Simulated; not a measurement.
# What other settings do to the phonons of NbC (Niobocarbide, Fm-3m)

Aim: a phonon run on NbC (Niobocarbide, Fm-3m) at the usual settings, then tests of other inputs against it.

Calculated with an electronic-structure code; DFT PBEsol, scalar-relativistic, plane waves, PAW; PAW set soft_1.

## Step 1: Set-up

Symmetry: Fm-3m, No. 225, cubic system. The conventional cell has a = 4.450 Å, b = 4.450 Å, c = 4.450 Å, α = 90.00°, β = 90.00°, γ = 90.00°. Nearest to Nb lie 6 C at 2.22 Å. C has 6 Nb at 2.22 Å nearest. Farther neighbours are not listed.

## Step 2: Modes at Γ

The cell comes from relaxations at this level that are not shown. The zone centre comes first: it holds the modes that light can see, as far as symmetry allows. No field response is asked, since the mesh shows no gap.

input.yaml reads:

```yaml
crystal:
  lattice:
    - [0.0, 2.2248820238, 2.2248820238]
    - [2.2248820238, 0.0, 2.2248820238]
    - [2.2248820238, 2.2248820238, 0.0]
  atoms:
    - { symbol: Nb, position: [0.0, 0.0, 0.0] }
    - { symbol: C, position: [0.5, 0.5, 0.5] }
kpoints:
  mp_grid: { grid: [16, 16, 16] }
hamiltonian:
  xc: pbesol
  pseudopotentials: { kind: paw, paw: { folder: soft_1 }, xc_functional: pbe }
scf:
  occupations: { method: methfessel_paxton, width: 0.2 }
output:
  eigenvalues: true
phonons:
  method: dfpt
```

Launch:

```console
$ dft run input.yaml --threads 4 --pin off --max-ram 10240MiB --backend cpu --events-out ev --progress --plain --runs-dir out
```

Numbers of over 12 decimals in the logs are rounded to 6 here.

What it wrote:

```text
Engine: dft, x86_64-unknown-linux-gnu
Pseudopotentials: kind: paw
Pseudopotential: Nb, paw, valence charge 13, recommended cutoff 420 eV (normal), soft_1/Nb.paw
Pseudopotential: C, paw, valence charge 4, recommended cutoff 420 eV (normal), soft_1/C.paw
Functional definition: PBEsol
  exchange = pbesol_x
  correlation = pbesol_c
Crystal: 2 atoms, lattice volume = 22.027 Å³
Basis set: ecut = 420 eV, 411 PW (Γ), exchange–correlation on 48×48×48 points (8 copies of the dense FFT grid, shifted against one another)
Bands: 13, of which v1, the nominal top of the filled ones, is band 9 counted from 1 (8 counted from 0)
Symmetry: 48 space group operations
k-points: 349 of 4096 (irreducible under 8 space group operations, time reversal used)
Non-local potential: Nb, projectors of the file, l = 0: 3, l = 1: 2, l = 2: 2, l = 3: 1
Non-local potential: C, projectors of the file, l = 0: 2, l = 1: 2, l = 2: 1
PAW form: soft (Blöchl's): semilocal exchange-correlation on the pseudo side does not see the compensation charge
PAW frozen core: Nb, regenerated for the run's functional, and the local potential with it (the file was generated under x = pbe(κ = 0.804, μ = 0.219515), c = pbe(β = 0.066725))
PAW frozen core: C, regenerated for the run's functional, and the local potential with it (the file was generated under x = pbe(κ = 0.804, μ = 0.219515), c = pbe(β = 0.066725))
PAW one-centre angular grid: Nb, 590 points (default); XC on 64 Gauss nodes
PAW one-centre angular grid: C, 110 points (default); XC on 64 Gauss nodes
Initial density: superposition of atomic densities (chi_scale 0.1, normalization cell, long waves kept (reshape's long-wave potential 0.00 eV rms))
Initial wavefunctions: pseudopotential atomic-orbital guess
Functional: x = pbesol(κ = 0.804, μ = 0.123457), c = pbesol(β = 0.046)
SCF iter   1: F=—  HF=-4745.563179 eV  |F-HF|=—  |Δ(HF+E_count)|=         —  Δρ=1.61e-1  dr2=8.31e0  ethr=3.10e-3  ⟨swp⟩=5.0  Hψ=48724  notcnv=0  defer=2
automatic band count: the SCF goes on with 17 bands, as 13 were too few: they end inside the smearing window of the response
preconditioner: auto → none  [metal: Δε(μ)=0.009 eV  Ē_g=15.010 eV  σ=0.200 eV  W_gap=0.04  n_scr=8 (ndim 8)  ℏωp=23.7 eV  f_vac=0.000  D(μ)=0.69/eV (n_scr^D=0)  sad-step TF]
SCF iter   2: F=—  HF=-4744.605764 eV  |F-HF|=—  |Δ(HF+E_count)|=   9.57e-1  S|Δr|=    0.00e0  Δρ=1.21e-1  dr2=4.70e0  ethr=3.10e-3  ⟨swp⟩=2.0  Hψ=10487  notcnv=0  defer=1083
SCF iter   3: F=—  HF=-4743.505183 eV  |F-HF|=—  |Δ(HF+E_count)|=    1.10e0  S|Δr|=    0.00e0  Δρ=3.48e-2  dr2=3.85e-1  ethr=3.10e-3  ⟨swp⟩=3.1  Hψ=9406  notcnv=0  defer=1083
SCF iter   4: F=—  HF=-4743.416616 eV  |F-HF|=—  |Δ(HF+E_count)|=   8.86e-2  S|Δr|=    0.00e0  Δρ=1.29e-3  dr2=2.52e-4  ethr=2.27e-3  ⟨swp⟩=2.0  Hψ=10145  notcnv=0  defer=1114
SCF iter   5: F=—  HF=-4743.416662 eV  |F-HF|=—  |Δ(HF+E_count)|=   4.55e-5  S|Δr|=    0.00e0  Δρ=4.45e-4  dr2=5.64e-5  ethr=1.48e-6  ⟨swp⟩=2.0  Hψ=7523  notcnv=0  defer=1114
SCF iter   6: F=—  HF=-4743.416644 eV  |F-HF|=—  |Δ(HF+E_count)|=   1.82e-5  S|Δr|=    0.00e0  Δρ=7.23e-5  dr2=1.56e-6  ethr=3.32e-7  ⟨swp⟩=2.6  Hψ=7812  notcnv=0  defer=1114
SCF iter   7: F=—  HF=-4743.416643 eV  |F-HF|=—  |Δ(HF+E_count)|=   3.64e-7  S|Δr|=    0.00e0  Δρ=1.31e-5  dr2=5.31e-8  ethr=9.20e-9  ⟨swp⟩=2.0  Hψ=6240  notcnv=0  defer=1114
SCF iter   8: F=—  HF=-4743.416643 eV  |F-HF|=—  |Δ(HF+E_count)|=   1.21e-8  S|Δr|=    0.00e0  Δρ=5.84e-7  dr2=6.76e-11  ethr=3.12e-10  ⟨swp⟩=2.3  Hψ=7181  notcnv=0  defer=1114
SCF iter   9: F=-4743.416643 eV  HF=-4743.416643 eV  |F-HF|=0.00e0  |Δ(HF+E_count)|=  8.19e-12  S|Δr|=    0.00e0  Δρ=2.96e-8  dr2=2.92e-14  ethr=1.00e-12  ⟨swp⟩=10.4  Hψ=29690  notcnv=0
SCF 1 converged in 9 iterations: F = -4743.416643 eV  dr2 = 2.92e-14
  greatest PAW one-centre occupation: 0.998 electrons in one spin orbital (limit 2), on the Nb atom at site 0 (counted from 0), in its partial waves of l = 0
DFPT response loops at Γ: preconditioner auto → Kerker (q_TF=auto, 2.613 Å⁻¹) (partly filled bands, converged f_vac=0.000); β = 1.00, the filter's whole step (`scf.mixing.beta` (0.50) is not read by the response loops under this deck's `scf.mixing.preconditioner`; to damp them name `kerker` or `kerker_dos`, under which they read `scf.mixing.beta`, and type it under 1.00, their step now; both keys bind the ground state too); Broyden in place of MSR1
SCF converged after 9 iterations
Stability not checked: this state was not tested for a lower state beside it, because cold or Methfessel-Paxton smearing, or corrected tetrahedra, fill the levels in a way that the test cannot read (fill_not_monotonic; see scf.lower_state_search)
Free energy (F): -4743.416643 eV
Harris-Foulkes:  -4743.416643 eV  (|F-HF|=0.00e0)
Internal energy: -4743.416509 eV  (E = F + TS)
E sigma→0 (E₀):  -4743.416610 eV
Entropy (-TS):   -0.000135 eV (-0.067 meV/atom)
Fermi energy:    18.956881 eV
Step filling:    the computed levels leave a gap of 0.0000 eV = 0.0 smearing widths at the electron count; against every level under it full and every level over it empty, smearing changes F+E_penalty+E_count by +0.099 meV and its σ→0 estimate by +0.132 meV
--- Per-component energies (eV) ---
  E_band       = -29.330640
  E_kinetic    = 460.964165
  E_local      = -640.974985  (includes V_loc(G=0)·N_el)
  E_nonlocal   = 117.316457
  E_hartree    = 209.414212
  E_xc         = -213.171191
  E_vxc        = -260.313681  (∫ρ·V_xc dr)
  E_paw        = -3121.394143  (= ΣΔE_a)
  E_vpaw       = -125.151066  (= ΣTr[D̂ρ^β])
  E_aug_tail   = 0.000047  (compensation charges beyond the density's cutoff)
  E_ewald      = -1555.780880
  E_core_change = 0.209810  (= ΣΔE_core)
  E_smearing   = -0.000135  (= −TS)
  E_closure    = -0.000000  (closes the sum)
  Σ components = -4743.416643   (vs F -4743.416643, Δ=0.00e0)
--- Band table (eV; the first three rows and the last of 349) ---
  k-point 0: bands = [... 5 lower, 17.6166, 17.6166, 17.6166, 18.7622, 18.7622, 18.7622, 19.3332, 19.3332, ... 4 higher]
  k-point 1: bands = [... 5 lower, 17.1550, 17.4555, 17.4555, 18.1584, 18.1584, 19.0272, 20.2985, 20.2985, ... 4 higher]
  k-point 2: bands = [... 5 lower, 16.2644, 16.6671, 16.6671, 18.2258, 18.2258, 19.4049, 21.6098, 21.6098, ... 4 higher]
  k-point 348: bands = [... 5 lower, 14.2763, 14.5435, 14.5435, 20.5402, 20.5402, 22.3040, 24.2757, 24.5431, ... 4 higher]
--- Phonons (Γ-DFPT): 2 representative perturbations + reference, on 349 of 4096 k-points (Σ response iterations 6) ---
  k mesh reduced under 8 symmetry operations, with k and −k counted as one. Each operation leaves every solved perturbation unchanged. A smaller set is not used because it would not reduce the number of displacements times k-points to solve
  ASR residual: 1.392e-5 → 0.000e0 eV/Å²; symmetrization residual: 8.479e-8 eV/Å²
  ASR residual per site (eV/Å²): 1.39e-5 3.80e-7
  Γ frequencies (cm⁻¹): 0.00 0.00 0.00 545.13 545.13 545.13
  non-analytic LO–TO correction: not included (Born effective charges unavailable; polar crystals: no LO–TO splitting at Γ)
```

The job ended after 11 s (4 threads of Intel Xeon Platinum 8488C (Sapphire Rapids), shared host; peak memory 0.69 GiB; 38 s of CPU time).

Reading the cycles: dr2 is the Hartree energy of the density residual (eV), the measure of convergence; HF is the Harris–Foulkes estimate of the energy, which meets the free energy F at convergence.

Numbers from this step:

| Quantity | Value |
| --- | --- |
| volume per atom | 11.01 Å³ |
| gap on the k-mesh | 0 eV |
| sum-rule residual before enforcement | 1.39e-5 eV/Å² |
| point group | m-3m |
| highest optical mode at the zone centre (no LO-TO term) | 545.1 cm⁻¹ |
| lowest optical zone-centre mode | 545.1 cm⁻¹ |

Patterns of degenerate modes are one choice out of their space. The modes at Γ (shares of kinetic energy by element, %):

```csv
mode,frequency (cm⁻¹),symmetry,Nb %,C %
1,0.0,acoustic,89,11
2,0.0,acoustic,89,11
3,0.0,acoustic,89,11
4,545.1,T1u,11,89
5,545.1,T1u,11,89
6,545.1,T1u,11,89
```

Displacements in mode 5 (545.1 cm⁻¹), the largest set to 1:
```
Nb1  0.00  0.00 -0.13
C2   0.00  0.00  1.00
```

Before it was imposed, the acoustic sum rule was missed by 1.4e-5 eV/Å². Small misses are needed for a sound result but don't prove that mesh and cutoff are converged. The lowest optical mode is real, 545 cm⁻¹.

## Step 3: The dispersion

Stability and thermal properties need the whole zone. Linear response on a 4×4×4 q mesh gives force constants as far as a supercell of that size would.

Edit input.yaml of step 2 so:

```diff
@@ -19 +19,8 @@
   method: dfpt
+  qmesh: [4, 4, 4]
+  temperatures: { t_max: 1000, t_step: 50 }
+  qpath:
+    path:
+      - [[0.0, 0.0, 0.0], [0.5, 0.0, 0.5], [0.625, 0.25, 0.625]]
+      - [[0.375, 0.375, 0.75], [0.0, 0.0, 0.0], [0.5, 0.5, 0.5], [0.5, 0.25, 0.75], [0.5, 0.0, 0.5]]
+    npoints: 10
```

What it wrote:

```text
[...]
Crystal: 2 atoms, lattice volume = 22.027 Å³
Basis set: ecut = 420 eV, 411 PW (Γ), exchange–correlation on 48×48×48 points (8 copies of the dense FFT grid, shifted against one another)
Bands: 13, of which v1, the nominal top of the filled ones, is band 9 counted from 1 (8 counted from 0)
Symmetry: 48 space group operations
k-points: 145 of 4096
[...]
SCF iter   1: F=—  HF=-4745.563192 eV  |F-HF|=—  |Δ(HF+E_count)|=         —  Δρ=1.61e-1  dr2=8.31e0  ethr=3.10e-3  ⟨swp⟩=5.0  Hψ=20228  notcnv=0  defer=1
[...]
SCF iter   9: F=-4743.416643 eV  HF=-4743.416643 eV  |F-HF|=0.00e0  |Δ(HF+E_count)|=  2.73e-12  S|Δr|=    0.00e0  Δρ=2.97e-8  dr2=2.87e-14  ethr=1.00e-12  ⟨swp⟩=10.4  Hψ=12262  notcnv=0
SCF 1 converged in 9 iterations: F = -4743.416643 eV  dr2 = 2.87e-14
[...]
phonons: the bands overlap, so this run is a metal and interpolates without the dipole-dipole term. If the crystal is really an insulator or semiconductor, its LO-TO splitting is missing
NSCF: frozen V_eff on 145 k-points
[...]
DFPT response loops at q = (0, 0, 0) (fractional): preconditioner auto → Kerker (q_TF=auto, 2.613 Å⁻¹) (partly filled bands, converged f_vac=0.000); β = 1.00, the filter's whole step (`scf.mixing.beta` (0.50) is not read by the response loops under this deck's `scf.mixing.preconditioner`; to damp them name `kerker` or `kerker_dos`, under which they read `scf.mixing.beta`, and type it under 1.00, their step now; both keys bind the ground state too); Broyden in place of MSR1
[...]
SCF converged after 9 iterations
[...]
Free energy (F): -4743.416643 eV
[...]
Internal energy: -4743.416509 eV  (E = F + TS)
E sigma→0 (E₀):  -4743.416610 eV
Entropy (-TS):   -0.000135 eV (-0.067 meV/atom)
Fermi energy:    18.956881 eV
[...]
--- Band table (eV; the first three rows and the last of 145) ---
  k-point 0: bands = [... 5 lower, 17.6166, 17.6166, 17.6166, 18.7622, 18.7622, 18.7622, 19.3332, 19.3332, ... 4 higher]
  k-point 1: bands = [... 5 lower, 17.1550, 17.4555, 17.4555, 18.1584, 18.1584, 19.0272, 20.2985, 20.2985, ... 4 higher]
  k-point 2: bands = [... 5 lower, 16.2644, 16.6671, 16.6671, 18.2258, 18.2258, 19.4049, 21.6098, 21.6098, ... 4 higher]
  k-point 144: bands = [... 5 lower, 14.2763, 14.5435, 14.5435, 20.5402, 20.5402, 22.3040, 24.2757, 24.5431, ... 4 higher]
--- Phonons (Γ-DFPT): 2 representative perturbations + reference (Σ response iterations 6) ---
  ASR residual: 6.149e-6 → 0.000e0 eV/Å²; symmetrization residual: 1.571e-6 eV/Å²
  ASR residual per site (eV/Å²): 6.15e-6 1.98e-7
  Γ frequencies (cm⁻¹): 0.00 0.00 0.00 545.13 545.13 545.13
--- Phonons (arbitrary-q DFPT): 8 irreducible q on the 4×4×4 mesh ---
  q = [0.0000, 0.0000, 0.0000] (star 1, of the zone-centre solve; hermiticity 2.70e-7, symmetrization 9.00e-14): -0.00 -0.00 0.00 545.13 545.13 545.13
  q = [0.0000, 0.0000, 0.2500] (star 8, 2 solved perturbations on 2176 of 4096 k-point pairs; hermiticity 1.52e-7, symmetrization 3.62e-14): 144.19 144.19 222.34 571.78 571.78 622.20
[...]
q = [0.0000, 0.2500, 0.2500] (star 6, 4 solved perturbations in 3616 linear systems a pass and spin channel, the states on 1160 of 4096 k-point pairs; hermiticity 2.49e-7, symmetrization 2.38e-14): 156.71 156.71 204.49 546.54 546.54 630.28
[...]
sum rule: each row above includes the acoustic sum rule's correction from the zone centre's row sums; it moved no ω² by more than (0.13 cm⁻¹)²
  mesh force constants: q→R imaginary residual 2.97e-18; ASR residual 6.149e-6 → 0.000e0 eV/Å²; symmetrization residual 1.776e-14 eV/Å²
  interpolated dispersion: 62 rows × 6 modes
  density of states and harmonic sums: on the 24×24×24 q-mesh, interpolated from the force constants of a 4×4×4 supercell (no non-analytic term)
  largest difference from the sums on the solved wave vectors: F 8.07e-3 eV, S 1.21e-5 and C_V 4.02e-6 eV/K
  zero-point energy: 0.143958 eV/cell   skipped modes (ω ≤ 0): 3   left out of the sums: 3.62e-5 of the cell's modes: C_V's classical limit lies that fraction below 3 k_B per atom; for a crystal, a wire or a layer, F and S can be off by more, and a phonons.interpolated_qmesh denser along its periods is the remedy for the sampling
```

Run time: 4.7 min. Hardware: 4 threads; peak memory 3.3 GiB.

This step gave:

- sum-rule residual before enforcement: 6.15e-6 eV/Å²
- lowest frequency on the path: 0 cm⁻¹
- highest frequency on the path or at a solved wavevector: 656.1 cm⁻¹
- mean frequency: 387.1 cm⁻¹
- Debye temperature (second moment): 811 K
- logarithmic mean frequency: 328 cm⁻¹
- lowest mode on the q mesh (acoustic modes at Γ apart): 112.9 cm⁻¹
- zero-point energy per atom: 71.98 meV
- heat capacity at 300 K: 18.35 J/(mol atoms K)
- vibrational entropy at 300 K: 17.51 J/(mol atoms K)
- edges of the widest gap between branches, on path and mesh: 242, 543.8 cm⁻¹

Frequencies (cm⁻¹) solved at each irreducible wavevector; negative means imaginary. Frequencies by wavevector, by row:

```csv
q in reciprocal lattice units,star,mode 1,mode 2,mode 3,mode 4,mode 5,mode 6
0 0 0,1,0,0,0,545.1,545.1,545.1
0 0 0.25,8,144.2,144.2,222.3,571.8,571.8,622.2
0 0 -0.5,4,112.9,112.9,154,596.5,596.5,656.1
0 0.25 0.25,6,156.7,156.7,204.5,546.5,546.5,630.3
0 0.25 -0.5,24,184.7,199.3,231.9,574.8,589.2,604.7
0 0.25 -0.25,12,144.1,182.6,199.8,544.2,597.1,635.7
0 -0.5 -0.5,3,207.9,207.9,242,561.1,561.1,596
0.25 -0.5 -0.25,6,189.2,227.1,227.1,555,555,605.5
```

Symmetry leaves 8 wavevectors to solve. The lowest mode among them, the acoustic zeros apart, lies at q = (0, 0, -0.5) and is real, 113 cm⁻¹.

## Step 4: Test: SCF threshold 0.001 eV

The change under test: SCF threshold 0.001 eV. Left out, the threshold of a response run is 1e-10 eV or tighter, since second derivatives need a tighter ground state than energies do; the typed value is looser. Against the base run the input also has a 2×2×2 q mesh and a cap on SCF iterations.

Edit input.yaml of step 3 so:

```diff
@@ -15,2 +15,4 @@
   occupations: { method: methfessel_paxton, width: 0.2 }
+  max_iter: 50
+  convergence: { dr2_threshold: 0.001 }
 output:
@@ -19,3 +21,3 @@
   method: dfpt
-  qmesh: [4, 4, 4]
+  qmesh: [2, 2, 2]
   temperatures: { t_max: 1000, t_step: 50 }
```

What it wrote:

```text
[...]
Crystal: 2 atoms, lattice volume = 22.027 Å³
Basis set: ecut = 420 eV, 411 PW (Γ), exchange–correlation on 48×48×48 points (8 copies of the dense FFT grid, shifted against one another)
Bands: 13, of which v1, the nominal top of the filled ones, is band 9 counted from 1 (8 counted from 0)
Symmetry: 48 space group operations
k-points: 145 of 4096
[...]
SCF iter   1: F=—  HF=-4745.563194 eV  |F-HF|=—  |Δ(HF+E_count)|=         —  Δρ=1.61e-1  dr2=8.31e0  ethr=3.10e-3  ⟨swp⟩=5.0  Hψ=20228  notcnv=0  defer=1
[...]
SCF iter   6: F=-4743.416642 eV  HF=-4743.416644 eV  |F-HF|=1.35e-6  |Δ(HF+E_count)|=   1.82e-5  S|Δr|=    0.00e0  Δρ=7.44e-5  dr2=1.64e-6  ethr=3.38e-7  ⟨swp⟩=10.7  Hψ=16533  notcnv=0
SCF 1 converged in 6 iterations: F = -4743.416642 eV  dr2 = 1.64e-6
  Residual-converged pass: ⟨swp⟩=1.0  Hψ=3047  notcnv=0  max |occ|·‖R‖ = 7.0e-9 eV (tolerance 1.0e-8 eV)  dr2=1.64e-6  dr2_onsite=6.13e-8  max |Δocc| = 4.1e-10
[...]
SCF converged after 6 iterations
[...]
Free energy (F): -4743.416642 eV
[...]
Internal energy: -4743.416511 eV  (E = F + TS)
E sigma→0 (E₀):  -4743.416610 eV
Entropy (-TS):   -0.000131 eV (-0.066 meV/atom)
Fermi energy:    18.957219 eV
[...]
--- Band table (eV; the first three rows and the last of 145) ---
  k-point 0: bands = [... 5 lower, 17.6171, 17.6171, 17.6171, 18.7618, 18.7618, 18.7618, 19.3339, 19.3339, ... 4 higher]
  k-point 1: bands = [... 5 lower, 17.1554, 17.4559, 17.4559, 18.1587, 18.1587, 19.0270, 20.2988, 20.2988, ... 4 higher]
  k-point 2: bands = [... 5 lower, 16.2646, 16.6672, 16.6672, 18.2263, 18.2263, 19.4050, 21.6101, 21.6101, ... 4 higher]
  k-point 144: bands = [... 5 lower, 14.2763, 14.5436, 14.5436, 20.5404, 20.5404, 22.3049, 24.2763, 24.5438, ... 4 higher]
[...]
ASR residual: 4.598e-2 → 0.000e0 eV/Å²; symmetrization residual: 3.959e-8 eV/Å²
  ASR residual per site (eV/Å²): 4.60e-2 1.81e-3
  Γ frequencies (cm⁻¹): 0.00 0.00 0.00 545.16 545.16 545.16
--- Phonons (arbitrary-q DFPT): 3 irreducible q on the 2×2×2 mesh ---
[...]
interpolated dispersion: 62 rows × 6 modes
[...]
```

The job ended after 40 s (4 threads; peak memory 1.2 GiB; 2.4 min of CPU time).

Numbers from this step:

```
sum-rule residual before enforcement                       : 0.04598 eV/Å²
mean frequency                                             : 375.9 cm⁻¹
highest optical mode at the zone centre (no LO-TO term)    : 545.2 cm⁻¹
lowest optical zone-centre mode                            : 545.2 cm⁻¹
edges of the widest gap between branches, on path and mesh : 242, 545.2 cm⁻¹
```

Frequencies (cm⁻¹) solved at each irreducible wavevector; negative means imaginary. Frequencies by wavevector, by row:

```csv
q in reciprocal lattice units,star,mode 1,mode 2,mode 3,mode 4,mode 5,mode 6
0 0 0,1,0,0,0,545.2,545.2,545.2
0 0 -0.5,4,112.9,112.9,154.1,596.5,596.5,656.1
0 -0.5 -0.5,3,207.9,207.9,242,561.2,561.2,596
```

Patterns of degenerate modes are one choice out of their space. The modes at Γ (shares of kinetic energy by element, %):

```csv
mode,frequency (cm⁻¹),symmetry,Nb %,C %
1,0.0,acoustic,89,11
2,0.0,acoustic,89,11
3,0.0,acoustic,89,11
4,545.2,T1u,11,89
5,545.2,T1u,11,89
6,545.2,T1u,11,89
```

With SCF threshold 0.001 eV the modes at Γ move by less than 0.1 cm⁻¹. The program converged the ground state far past the typed threshold, as a response run does, so the frequencies hardly move; the sum-rule residuals can still show it.

(Continued in part 2 of 2.)

[Logs are printed without paths, hosts, clocks, repeated set-up lines and the standing remarks that a program may print on its own settings, such as how far it seeks lower states.]

[Hosts, paths, dates, database ids (printed as entryN), source tags and the programs' standing remarks are cut or masked in the printed files.]
